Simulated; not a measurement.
## The complex V_Sr-H in SrO (Fm-3m) at charge −1

Aim: the structure, spin and electronic states of V_Sr-H in SrO (Fm-3m) with charge −1. The model is a cell of 54 host atoms with 1 Sr taken out and 1 H put in.

Method: plane-wave PAW DFT, r2SCAN; relaxation and single points of a defect supercell at fixed charge in a uniform background.

### Step 1. Set-up

The cell holds 54 atoms: 26 Sr, 27 O and 1 H. Cell: a = 10.947 Å, b = 10.947 Å, c = 10.947 Å, α = 60.0°, β = 60.0°, γ = 60.0°. It derives from SrO (space group Fm-3m). Nearest the centre at fractional (0.500, 0.500, 0.500): H54 at 1.58 Å, O29 at 2.58 Å, O47 at 2.58 Å, O45 at 2.58 Å, O35 at 2.58 Å, O51 at 2.58 Å, O33 at 2.58 Å, Sr11 at 3.65 Å. The cell carries charge −1.

Structure file:

```xyz
54
Lattice="0.0000 7.7404 7.7404 7.7404 0.0000 7.7404 7.7404 7.7404 0.0000" Properties=species:S:1:pos:R:3 pbc="T T T"
Sr    2.5801    2.5801    2.5801
O     0.0000    0.0000    0.0000
Sr    5.1603    5.1603    2.5801
O     2.5801    2.5801    0.0000
Sr    7.7404    7.7404    2.5801
O     5.1603    5.1603    0.0000
Sr    5.1603    2.5801    5.1603
O     2.5801    0.0000    2.5801
Sr    7.7404    5.1603    5.1603
O     5.1603    2.5801    2.5801
Sr   10.3205    7.7404    5.1603
O     7.7404    5.1603    2.5801
Sr    7.7404    2.5801    7.7404
O     5.1603    0.0000    5.1603
Sr   10.3205    5.1603    7.7404
O     7.7404    2.5801    5.1603
Sr   12.9007    7.7404    7.7404
O    10.3205    5.1603    5.1603
Sr    2.5801    5.1603    5.1603
O     0.0000    2.5801    2.5801
Sr    5.1603    7.7404    5.1603
O     2.5801    5.1603    2.5801
Sr    7.7404   10.3205    5.1603
O     5.1603    7.7404    2.5801
Sr    5.1603    5.1603    7.7404
O     2.5801    2.5801    5.1603
O     5.1603    5.1603    5.1603
Sr   10.3205   10.3205    7.7404
O     7.7404    7.7404    5.1603
Sr    7.7404    5.1603   10.3205
O     5.1603    2.5801    7.7404
Sr   10.3205    7.7404   10.3205
O     7.7404    5.1603    7.7404
Sr   12.9007   10.3205   10.3205
O    10.3205    7.7404    7.7404
Sr    2.5801    7.7404    7.7404
O     0.0000    5.1603    5.1603
Sr    5.1603   10.3205    7.7404
O     2.5801    7.7404    5.1603
Sr    7.7404   12.9007    7.7404
O     5.1603   10.3205    5.1603
Sr    5.1603    7.7404   10.3205
O     2.5801    5.1603    7.7404
Sr    7.7404   10.3205   10.3205
O     5.1603    7.7404    7.7404
Sr   10.3205   12.9007   10.3205
O     7.7404   10.3205    7.7404
Sr    7.7404    7.7404   12.9007
O     5.1603    5.1603   10.3205
Sr   10.3205   10.3205   12.9007
O     7.7404    7.7404   10.3205
Sr   12.9007   12.9007   12.9007
O    10.3205   10.3205   10.3205
H     7.7404    9.3220    7.7404
```

The host's dielectric constants go in as inputs: 3.86 for the electrons alone, 21.43 with the ions, computed on the host (DFPT, PBEsol, on the r2SCAN cell), and a cell off the functional's own equilibrium shifts the ionic part.

The cell's shortest repeat is 10.9 Å.

The total moment is held at 2 μB.

### Step 2. Geometry, r2SCAN

Each atom starts 0.05 Å or so off its site in a random direction: a symmetric start keeps its symmetry, and would miss off-centre moves and Jahn–Teller distortions. Forces are taken at one point at (¼, ¼, ¼). The cell holds 1 electron more than the neutral one, with a uniform background that keeps it neutral on the whole. The moment is locked at 2 μB to get this spin state; other moments, where tried, are runs of their own.

qm1_M2.relax/input.yaml

```yaml
crystal:
  lattice:
    - [0.0, 2.58013597, 2.58013597]
    - [2.58013597, 0.0, 2.58013597]
    - [2.58013597, 2.58013597, 0.0]
  atoms:
    - { symbol: Sr, position: [0.5, 0.5, 0.5] }
    - { symbol: O, position: [0.0, 0.0, 0.0] }
  supercell: [3, 3, 3]
  defects:
    - { vacancy: 26 }
    - { interstitial: { symbol: H, position: [0.602162, 0.397838, 0.602162] } }
total_charge: -1
basis:
  ecutwfc: 500
  xc_grid: 2
hamiltonian:
  xc: r2scan
  pseudopotentials: { kind: paw, paw: { folder: soft_1 } }
kpoints:
  mp_grid: { grid: [1, 1, 1], shift: [0.25, 0.25, 0.25] }
magnetization:
  spin_polarized: true
  initial_magnetization: 2
  spin_locking: { lock_magnetization: hard }
scf:
  occupations: { method: fixed }
  max_iter: 100
output:
  forces: true
  charged_corrections:
    epsilon: 3.86
    static_epsilon: 21.43
    defect_position: [0.5, 0.5, 0.5]
relax:
  f_tol: 0.02
  max_steps: 80
  random_displacement: { amplitude: 0.05, seed: 5207 }
checkpoint:
  write: "../qm1_M2.relax.run"
  compress: false
  write_wavefunctions: true
  write_every: 100000
```

Launch:

```sh
dft run input.yaml --threads 8 --pin off --max-ram 15073MiB --backend cpu --events-out ev --progress --plain --runs-dir out
```

Numbers of over 12 decimals in the logs are rounded to 6 here.

The log of the run:

```text
[... repeated set-up lines and file paths are left out, and long positions are rounded to six places ...]
Warning: This run holds its total moment fixed (magnetization.spin_locking.lock_magnetization: hard) and mixes its density by anderson or broyden (scf.mixing.algorithm, typed or taken by auto). [...]
Engine: dft, aarch64-unknown-linux-gnu
Pseudopotentials: kind: paw
Pseudopotential: Sr, paw, valence charge 10, recommended cutoff 500 eV (meta_gga), soft_1/Sr.paw
Pseudopotential: O, paw, valence charge 6, recommended cutoff 500 eV (meta_gga), soft_1/O.paw
Pseudopotential: H, paw, valence charge 1, recommended cutoff 500 eV (meta_gga), soft_1/H.paw
Functional definition: r2SCAN
  parameter k0 = 0.174
  parameter k1 = 0.065
  parameter a1 = 4.9479
  exchange = r2scan_x(k0 = k0, k1 = k1, a1 = a1)
  correlation = r2scan_c
Crystal: 54 atoms, lattice volume = 927.516 Å³
Basis set: ecut = 500 eV, 23505 PW (Γ), exchange–correlation on 160×160×160 points (8 copies of the dense FFT grid, shifted against one another)
Bands: 267, of which v1, the nominal top of the filled ones, is band 212 counted from 1 (211 counted from 0)
Symmetry: 1 space group operations
k-points: 1
Non-local potential: Sr, projectors of the file, l = 0: 3, l = 1: 2, l = 2: 2
Non-local potential: O, projectors of the file, l = 0: 2, l = 1: 2, l = 2: 1
Non-local potential: H, projectors of the file, l = 0: 2, l = 1: 1
PAW form: soft (Blöchl's): semilocal exchange-correlation on the pseudo side does not see the compensation charge
PAW frozen core: Sr, regenerated for the run's functional (the file was generated under x = pbe(κ = 0.804, μ = 0.219515), c = pbe(β = 0.066725))
PAW frozen core: O, regenerated for the run's functional (the file was generated under x = pbe(κ = 0.804, μ = 0.219515), c = pbe(β = 0.066725))
PAW one-centre angular grid: Sr, 302 points (default); XC on 160 Gauss nodes
PAW one-centre angular grid: O, 302 points (default); XC on 160 Gauss nodes
PAW one-centre angular grid: H, 302 points (default); XC on 160 Gauss nodes
Initial density: superposition of atomic densities (chi_scale 0.1, normalization cell, long waves kept (reshape's long-wave potential 0.28 eV rms))
Starting moments: Σ|m| = 2 μB on 54 of 54 sites
Initial wavefunctions: pseudopotential atomic-orbital guess
Functional: x = r2scan, c = r2scan; τ floored in thin density (d = 2e-4 eV/Å³)
SCF iter   1: F=—  HF=-107877.646917 eV  |F-HF|=—  |Δ(HF+E_count)|=         —  Δρ=4.26e-2 (↑3.93e-2 ↓4.26e-2)  dr2=5.88e1  dr2_τ=5.45e-1  dr2_m=3.99e-1  M=2.000 μB ∫|m|=2.031 μB  β_m=1.20  ethr=3.10e-3  ⟨swp⟩=17.5  Hψ=3317  notcnv=0  defer=103
preconditioner: auto → Resta (q_TF=auto, 2.395 Å⁻¹)  ε∞=3.1  [insulator: Δε(μ)=0.045 eV  Ē_g=16.058 eV  n_scr=180 (ndim 8)  ℏωp=23.5 eV  f_vac=0.001  ε∞_Penn≈3.1]
spin=Collinear: Resta preconditioning applied to the charge; magnetization (m = ρ↑ − ρ↓) channel mixes plain (no charge-response kernel on spin).
SCF iter   2: F=—  HF=-107871.983706 eV  |F-HF|=—  |Δ(HF+E_count)|=    5.66e0  Δρ=1.67e-2 (↑1.62e-2 ↓1.67e-2)  dr2=1.26e1  dr2_τ=2.08e-1  dr2_m=1.50e-2  M=2.000 μB ∫|m|=2.196 μB  β_m=1.20  ethr=3.10e-3  ⟨swp⟩=3.5  Hψ=978  notcnv=0  defer=104  κ⁻¹=1.0e0(r=1)
SCF iter   3: F=—  HF=-107871.976163 eV  |F-HF|=—  |Δ(HF+E_count)|=   7.54e-3  Δρ=1.93e-2 (↑1.04e-2 ↓1.93e-2)  dr2=8.69e0  dr2_τ=1.11e-1  dr2_m=6.33e-1  M=2.000 μB ∫|m|=2.261 μB  β_m=1.20  ethr=2.97e-3  ⟨swp⟩=3.0  Hψ=739  notcnv=0  defer=104  κ⁻¹=2.0e-1(r=2)
SCF iter   4: F=—  HF=-107872.393528 eV  |F-HF|=—  |Δ(HF+E_count)|=   4.17e-1  Δρ=1.21e-2 (↑8.87e-3 ↓1.21e-2)  dr2=5.43e0  dr2_τ=3.44e-2  dr2_m=1.04e-1  M=2.000 μB ∫|m|=2.213 μB  β_m=1.20  ethr=2.05e-3  ⟨swp⟩=2.5  Hψ=831  notcnv=0  defer=104  κ⁻¹=1.6e-2(r=3)
SCF iter   5: F=—  HF=-107873.325893 eV  |F-HF|=—  |Δ(HF+E_count)|=   9.32e-1  Δρ=2.45e-2 (↑5.52e-3 ↓2.45e-2)  dr2=8.77e0  dr2_τ=1.56e-1  dr2_m=1.21e0  M=2.000 μB ∫|m|=2.345 μB  β_m=1.20  ethr=1.28e-3  ⟨swp⟩=4.5  Hψ=868  notcnv=0  defer=104  κ⁻¹=7.8e-3(r=4)
SCF iter   6: F=—  HF=-107873.078830 eV  |F-HF|=—  |Δ(HF+E_count)|=   2.47e-1  Δρ=1.86e-2 (↑3.16e-3 ↓1.86e-2)  dr2=4.84e0  dr2_τ=7.81e-2  dr2_m=7.29e-1  M=2.000 μB ∫|m|=2.335 μB  β_m=1.20  ethr=1.28e-3  ⟨swp⟩=2.5  Hψ=743  notcnv=0  defer=104  κ⁻¹=5.0e-3(r=5)
SCF iter   7: F=—  HF=-107872.913171 eV  |F-HF|=—  |Δ(HF+E_count)|=   1.66e-1  Δρ=1.11e-2 (↑1.92e-3 ↓1.11e-2)  dr2=1.81e0  dr2_τ=2.64e-2  dr2_m=2.45e-1  M=2.000 μB ∫|m|=2.272 μB  β_m=1.20  ethr=1.14e-3  ⟨swp⟩=2.0  Hψ=783  notcnv=0  defer=105  κ⁻¹=2.9e-3(r=6)
SCF iter   8: F=—  HF=-107872.897826 eV  |F-HF|=—  |Δ(HF+E_count)|=   1.53e-2  Δρ=8.74e-3 (↑1.80e-3 ↓8.74e-3)  dr2=1.18e0  dr2_τ=1.65e-2  dr2_m=1.46e-1  M=2.000 μB ∫|m|=2.252 μB  β_m=1.20  ethr=4.26e-4  ⟨swp⟩=1.5  Hψ=439  notcnv=0  defer=104  κ⁻¹=9.9e-4(r=7)
SCF iter   9: F=—  HF=-107872.882354 eV  |F-HF|=—  |Δ(HF+E_count)|=   1.55e-2  Δρ=8.47e-3 (↑1.49e-3 ↓8.47e-3)  dr2=1.01e0  dr2_τ=1.46e-2  dr2_m=1.57e-1  M=2.000 μB ∫|m|=2.236 μB  β_m=1.20  ethr=2.79e-4  ⟨swp⟩=1.5  Hψ=439  notcnv=0  defer=104  κ⁻¹=5.6e-4(r=8)
SCF iter  10: F=—  HF=-107872.926938 eV  |F-HF|=—  |Δ(HF+E_count)|=   4.46e-2  Δρ=1.03e-2 (↑1.09e-3 ↓1.03e-2)  dr2=1.45e0  dr2_τ=2.24e-2  dr2_m=2.22e-1  M=2.000 μB ∫|m|=2.252 μB  β_m=1.20  ethr=2.39e-4  ⟨swp⟩=2.0  Hψ=526  notcnv=0  defer=105  κ⁻¹=4.1e-4(r=8)
SCF iter  11: F=—  HF=-107872.903610 eV  |F-HF|=—  |Δ(HF+E_count)|=   2.33e-2  Δρ=6.39e-3 (↑9.52e-4 ↓6.39e-3)  dr2=5.67e-1  dr2_τ=8.60e-3  dr2_m=8.20e-2  M=2.000 μB ∫|m|=2.232 μB  β_m=1.20  ethr=2.39e-4  ⟨swp⟩=1.5  Hψ=569  notcnv=0  defer=104  κ⁻¹=4.2e-4(r=8)
SCF iter  12: F=—  HF=-107872.906795 eV  |F-HF|=—  |Δ(HF+E_count)|=   3.18e-3  Δρ=6.77e-3 (↑9.82e-4 ↓6.77e-3)  dr2=6.37e-1  dr2_τ=9.73e-3  dr2_m=9.20e-2  M=2.000 μB ∫|m|=2.229 μB  β_m=1.20  ethr=1.34e-4  ⟨swp⟩=1.0  Hψ=438  notcnv=0  defer=104  κ⁻¹=3.0e-6(r=8)
SCF iter  13: F=—  HF=-107872.910379 eV  |F-HF|=—  |Δ(HF+E_count)|=   3.58e-3  Δρ=9.45e-3 (↑7.77e-4 ↓9.45e-3)  dr2=1.31e0  dr2_τ=1.89e-2  dr2_m=1.87e-1  M=2.000 μB ∫|m|=2.265 μB  β_m=1.20  ethr=1.34e-4  ⟨swp⟩=2.0  Hψ=597  notcnv=0  defer=104  κ⁻¹=3.6e-6(r=8)
SCF iter  14: F=—  HF=-107872.906739 eV  |F-HF|=—  |Δ(HF+E_count)|=   3.64e-3  Δρ=5.17e-3 (↑4.64e-4 ↓5.17e-3)  dr2=3.52e-1  dr2_τ=5.56e-3  dr2_m=5.70e-2  M=2.000 μB ∫|m|=2.210 μB  β_m=1.20  ethr=1.34e-4  ⟨swp⟩=2.0  Hψ=440  notcnv=0  defer=104  κ⁻¹=5.3e-6(r=8)
SCF iter  15: F=—  HF=-107872.908066 eV  |F-HF|=—  |Δ(HF+E_count)|=   1.33e-3  Δρ=6.82e-3 (↑2.57e-4 ↓6.82e-3)  dr2=6.63e-1  dr2_τ=9.43e-3  dr2_m=9.81e-2  M=2.000 μB ∫|m|=2.217 μB  β_m=1.20  ethr=8.30e-5  ⟨swp⟩=1.5  Hψ=439  notcnv=0  defer=104  κ⁻¹=9.4e-6(r=8)
[...]
SCF iter  11: F=—  HF=-107874.355822 eV  |F-HF|=—  |Δ(HF+E_count)|=   3.38e-7  Δρ=4.74e-6 (↑3.04e-6 ↓4.74e-6)  dr2=4.45e-7  dr2_τ=6.88e-9  dr2_m=3.83e-8  M=2.000 μB ∫|m|=2.143 μB  β_m=1.20  ethr=2.07e-10  ⟨swp⟩=2.5  Hψ=832  notcnv=0  defer=96  κ⁻¹=1.9e-5(r=8)
SCF iter  12: F=—  HF=-107874.355822 eV  |F-HF|=—  |Δ(HF+E_count)|=   8.91e-8  Δρ=2.58e-6 (↑2.29e-6 ↓2.58e-6)  dr2=1.53e-7  dr2_τ=2.33e-9  dr2_m=4.44e-9  M=2.000 μB ∫|m|=2.143 μB  β_m=1.20  ethr=1.05e-10  ⟨swp⟩=2.0  Hψ=800  notcnv=0  defer=96  κ⁻¹=1.3e-5(r=8)
SCF iter  13: F=—  HF=-107874.355822 eV  |F-HF|=—  |Δ(HF+E_count)|=   4.53e-8  Δρ=2.05e-6 (↑1.24e-6 ↓2.05e-6)  dr2=6.33e-8  dr2_τ=1.68e-9  dr2_m=6.68e-9  M=2.000 μB ∫|m|=2.143 μB  β_m=1.20  ethr=2.36e-11  ⟨swp⟩=4.0  Hψ=1547  notcnv=0  κ⁻¹=1.3e-5(r=8)
SCF iter  14: F=—  HF=-107874.355822 eV  |F-HF|=—  |Δ(HF+E_count)|=   6.29e-9  Δρ=1.13e-6 (↑9.31e-7 ↓1.13e-6)  dr2=2.27e-8  dr2_τ=4.80e-10  dr2_m=8.59e-10  M=2.000 μB ∫|m|=2.143 μB  β_m=1.20  ethr=1.49e-11  ⟨swp⟩=3.5  Hψ=1379  notcnv=0  κ⁻¹=2.9e-4(r=8)
SCF iter  15: F=—  HF=-107874.355822 eV  |F-HF|=—  |Δ(HF+E_count)|=   8.64e-9  Δρ=1.04e-6 (↑3.85e-7 ↓1.04e-6)  dr2=1.62e-8  dr2_τ=3.25e-10  dr2_m=2.12e-9  M=2.000 μB ∫|m|=2.143 μB  β_m=1.20  ethr=5.35e-12  ⟨swp⟩=3.0  Hψ=1128  notcnv=0  κ⁻¹=2.2e-4(r=8)
SCF iter  16: F=-107874.355822 eV  HF=-107874.355822 eV  |F-HF|=5.82e-11  |Δ(HF+E_count)|=  7.57e-10  Δρ=3.52e-7 (↑2.09e-7 ↓3.52e-7)  dr2=2.25e-9  dr2_τ=4.65e-11  dr2_m=1.82e-10  M=2.000 μB ∫|m|=2.143 μB  ethr=3.83e-12  ⟨swp⟩=3.0  Hψ=993  notcnv=0
SCF 7 converged in 16 iterations: F = -107874.355822 eV  dr2 = 2.25e-9
relax step   7: F+E_penalty+E_count = -107874.35582226 eV  Δ(F+E_penalty+E_count) = -2.421e-3 eV  max|allowed force component| = 1.668e-2 eV/Å  Δτ_max = 0.0079 Å  (16 SCF iters, accepted)
NSCF: frozen V_eff on 1 k-points
the band table was solved once a step of the walk had ended and its energy, with any forces and stress, was formed, with the checks that follow a solve (2890 applications of the Hamiltonian). They found nothing against the state; [...]
iter 1 solved again at ethr=1.00e-12 eV; its pass at ethr=3.10e-3 eV (dr2=2.37e-9 eV) is discarded
SCF iter   1: F=—  HF=-107874.355822 eV  |F-HF|=—  |Δ(HF+E_count)|=         —  Δρ=3.55e-7 (↑2.11e-7 ↓3.55e-7)  dr2=2.27e-9  dr2_τ=4.81e-11  dr2_m=1.82e-10  M=2.000 μB ∫|m|=2.143 μB  β_m=1.20  ethr=1.00e-12  ⟨swp⟩=2.0  Hψ=1912  notcnv=0
SCF iter   2: F=-107874.355822 eV  HF=-107874.355822 eV  |F-HF|=4.37e-10  |Δ(HF+E_count)|=  2.33e-10  Δρ=1.86e-7 (↑1.64e-7 ↓1.86e-7)  dr2=9.07e-10  dr2_τ=1.59e-11  dr2_m=2.61e-11  M=2.000 μB ∫|m|=2.143 μB  ethr=1.00e-12  ⟨swp⟩=2.0  Hψ=912  notcnv=0
SCF 8 converged in 2 iterations: F = -107874.355822 eV  dr2 = 9.07e-10
NSCF: frozen V_eff on 1 k-points
the band table was solved once a step of the walk had ended and its energy, with any forces and stress, was formed, with the checks that follow a solve (1901 applications of the Hamiltonian). They found nothing against the state; [...]
SCF converged after 2 iterations
Stability not checked: this state was not tested for a lower state beside it, because the mixer in use, unlike msr1, does not test its closes by its own steps (another_mixer; see scf.mixing.algorithm and scf.lower_state_search)
Magnetization: 2.0000 μB (213.0000 up, 211.0000 down)
Absolute magnetization: 2.1373 μB (∫|ρ↑−ρ↓|, with the PAW one-centre terms)
Spin contamination: 0.0055 ħ² per cell (⟨S²⟩ above its minimum at these occupations)
Per-site moments (μB) at R_I (Å): [(0.015488, 1.066445), (0.132791, 1.037945), (0.013055, 1.061056), [... 51 left out ...]
Free energy (F): -107874.355822 eV
Harris-Foulkes:  -107874.355822 eV  (|F-HF|=4.37e-10)
Internal energy: -107874.355822 eV  (E = F + TS)
E sigma→0 (E₀):  -107874.355822 eV
Fermi energy:    9.303536 (↑ 11.431746, ↓ 7.102399) eV
--- Per-component energies (eV) ---
  E_band       = -2015.033875
  E_kinetic    = 10743.269818
  E_local      = -24423.259420  (includes V_loc(G=0)·N_el)
  E_nonlocal   = 7443.813106
  E_hartree    = 6716.109789
  E_xc         = -6276.465292
  E_vxc        = -7296.412617  (∫ρ·V_xc dr)
  E_paw        = -74949.096542  (= ΣΔE_a)
  E_vpaw       = -2334.571328  (= ΣTr[D̂ρ^β])
  E_aug_tail   = 0.007221  (compensation charges beyond the density's cutoff)
  E_vtau       = 419.900128  (kinetic-family band-sum trace: ∫τ·v_τ [+ j·A + Jᵃ·Aᵃ] dr)
  E_ewald      = -27124.075150
  E_core_change = -4.659352  (= ΣΔE_core)
  E_smearing   = -0.000000  (= −TS)
  E_closure    = 0.000000  (closes the sum)
  E_deformation_potential = -18.033103  (in the stress; not in F)
  Σ components = -107874.355822   (vs F -107874.355822, Δ=0.00e0)
--- Forces (eV/Å), atoms counted from 1 ---
  atom   1  Sr     0.00505844    -0.00133550    -0.00342764
  atom   2  O      0.00134770    -0.00445083    -0.00337239
  [... 6 atoms left out ...]
  atom   9  Sr     0.00210460     0.00567578     0.01407768
  [... 1 atom left out ...]
  atom  11  Sr    -0.00411784    -0.00046342    -0.00354380
  [... 3 atoms left out ...]
  atom  15  Sr    -0.00577270    -0.01253558    -0.00280705
  [... 13 atoms left out ...]
  atom  29  O      0.00089025     0.00312261     0.00417708
  [... 3 atoms left out ...]
  atom  33  O     -0.00043752     0.01297455     0.00242436
  [... 1 atom left out ...]
  atom  35  O      0.00525304     0.00225907     0.00164951
  [... 9 atoms left out ...]
  atom  45  O     -0.00603927    -0.00242321    -0.00033233
  [... 1 atom left out ...]
  atom  47  O     -0.00085744     0.00084719    -0.00026032
  [... 3 atoms left out ...]
  atom  51  O     -0.00145414    -0.00056812    -0.00765691
  [... 2 atoms left out ...]
  atom  54  H     -0.00097036    -0.00695065    -0.00354342
  max |Σ_I F_I| component: 8.88e-3 eV/Å
--- Charged-cell corrections in eV (Makov–Payne, q = -1.000 e, ε = 21.430) ---
  F (periodic)     = -107874.355822  (uncorrected; the corrections below are reported, never added to it)
  E_corr1          = +0.099502  (monopole, q²α_M/2εL)
  F Makov-Payne    = -107874.256320  (F + E_corr1; no measured alignment; for a localised charge, not one spread in a band: unchecked)
  no potential alignment in this run, which stands beside a crystal: run the host's input off dft write-host-input, and read the two finished runs by dft place-levels (neither reads a slab, a wire or a sheet, whose cell leaves a vacuum)
--- Band table (eV) ---
  k-point 0 ↑: bands = ["-26.3951", "-26.2452", "-26.2177", "-26.2123", [... 259 left out ...] "15.1954", "15.2308", "15.2497", "15.5204"]
  k-point 0 ↓: bands = ["-26.3846", "-26.2346", "-26.2073", "-26.2025", [... 259 left out ...] "15.2320", "15.2713", "15.2890", "15.5712"]
--- Relaxed structure (7 steps of the walk, 7 accepted, 0 SCFs on fresh bases) ---
  F+E_penalty+E_count = -107874.35582226 eV   max|allowed force component| = 1.668e-2 eV/Å
  atoms:
    - { symbol: Sr, position: [0.167614, 0.165718, 0.167276] }
    - { symbol: O, position: [-0.004717, 0.004839, -0.005126] }
    [... 6 atoms left out ...]
    - { symbol: Sr, position: [0.174632, 0.500903, 0.498593] }
    [... 1 atom left out ...]
    - { symbol: Sr, position: [0.172398, 0.499082, 0.829245] }
    [... 3 atoms left out ...]
    - { symbol: Sr, position: [0.175226, 0.824768, 0.498991] }
    [... 13 atoms left out ...]
    - { symbol: O, position: [0.321758, 0.318396, 0.681398] }
    [... 3 atoms left out ...]
    - { symbol: O, position: [0.319441, 0.680599, 0.319236] }
    [... 1 atom left out ...]
    - { symbol: O, position: [0.322073, 0.677757, 0.681369] }
    [... 9 atoms left out ...]
    - { symbol: O, position: [0.681506, 0.318594, 0.322018] }
    [... 1 atom left out ...]
    - { symbol: O, position: [0.664209, 0.335848, 0.663964] }
    [... 3 atoms left out ...]
    - { symbol: O, position: [0.681853, 0.678304, 0.321442] }
    [... 2 atoms left out ...]
    - { symbol: H, position: [0.601657, 0.398851, 0.601234] }
```

The job ended after 4.6 min (8 threads of Arm Neoverse V2, shared host; peak memory 3.8 GiB; 35 min of CPU time).

The steps of the relaxation:

```tsv
step	energy less that of the first step (eV)	largest force component (eV/Å)
1	0.0000	3.1743
2	-1.2072	1.6548
3	-1.4086	0.4546
4	-1.4349	0.1260
5	-1.4435	0.2096
6	-1.4494	0.0494
7	-1.4518	0.0167
```

The atoms that moved most (Å, from the sites as typed, ahead of the random displacement, the mean shift of all atoms taken out):

```tsv
atom	dx	dy	dz	length
O33	0.000	-0.215	0.000	0.215
O51	0.000	0.027	0.208	0.209
O29	0.000	0.026	-0.205	0.207
O35	0.201	0.028	-0.001	0.203
O45	-0.200	0.029	0.001	0.202
Sr15	-0.072	0.060	0.000	0.094
Sr25	0.072	0.059	-0.002	0.093
Sr44	0.002	-0.007	0.091	0.092
```

The largest force component ends at 0.0167 eV/Å, within the tolerance of 0.02 eV/Å. The energy fell by 1.45 eV, counted from the randomly displaced start.

Neighbours of the ideal centre at the end:

```tsv
atom	distance (Å)
H54	1.570
O47	2.540
O35	2.780
O45	2.782
O29	2.785
O51	2.788
O33	2.797
Sr15	3.555
Sr25	3.559
Sr30	3.563
Sr9	3.564
Sr11	3.595
Sr32	3.595
Sr21	3.596
Sr42	3.598
```

Neighbours of the added atoms: H54: O47 0.97, Sr28 2.85, Sr44 2.85 Å.

(Continued in part 2 of 2.)

[Logs are printed without paths, hosts, clocks, repeated set-up lines and the standing remarks that a program may print on its own settings, such as how far it seeks lower states.]

[Hosts, paths, dates, database ids (printed as entryN), source tags and the programs' standing remarks are cut or masked in the printed files.]

[A defect's name tells the site on which it was built; relaxed atoms can leave that site.]

[For some hosts the program warned that the k-mesh of the response run may be too coarse for force constants and the static dielectric constant; such warnings are not shown here.]
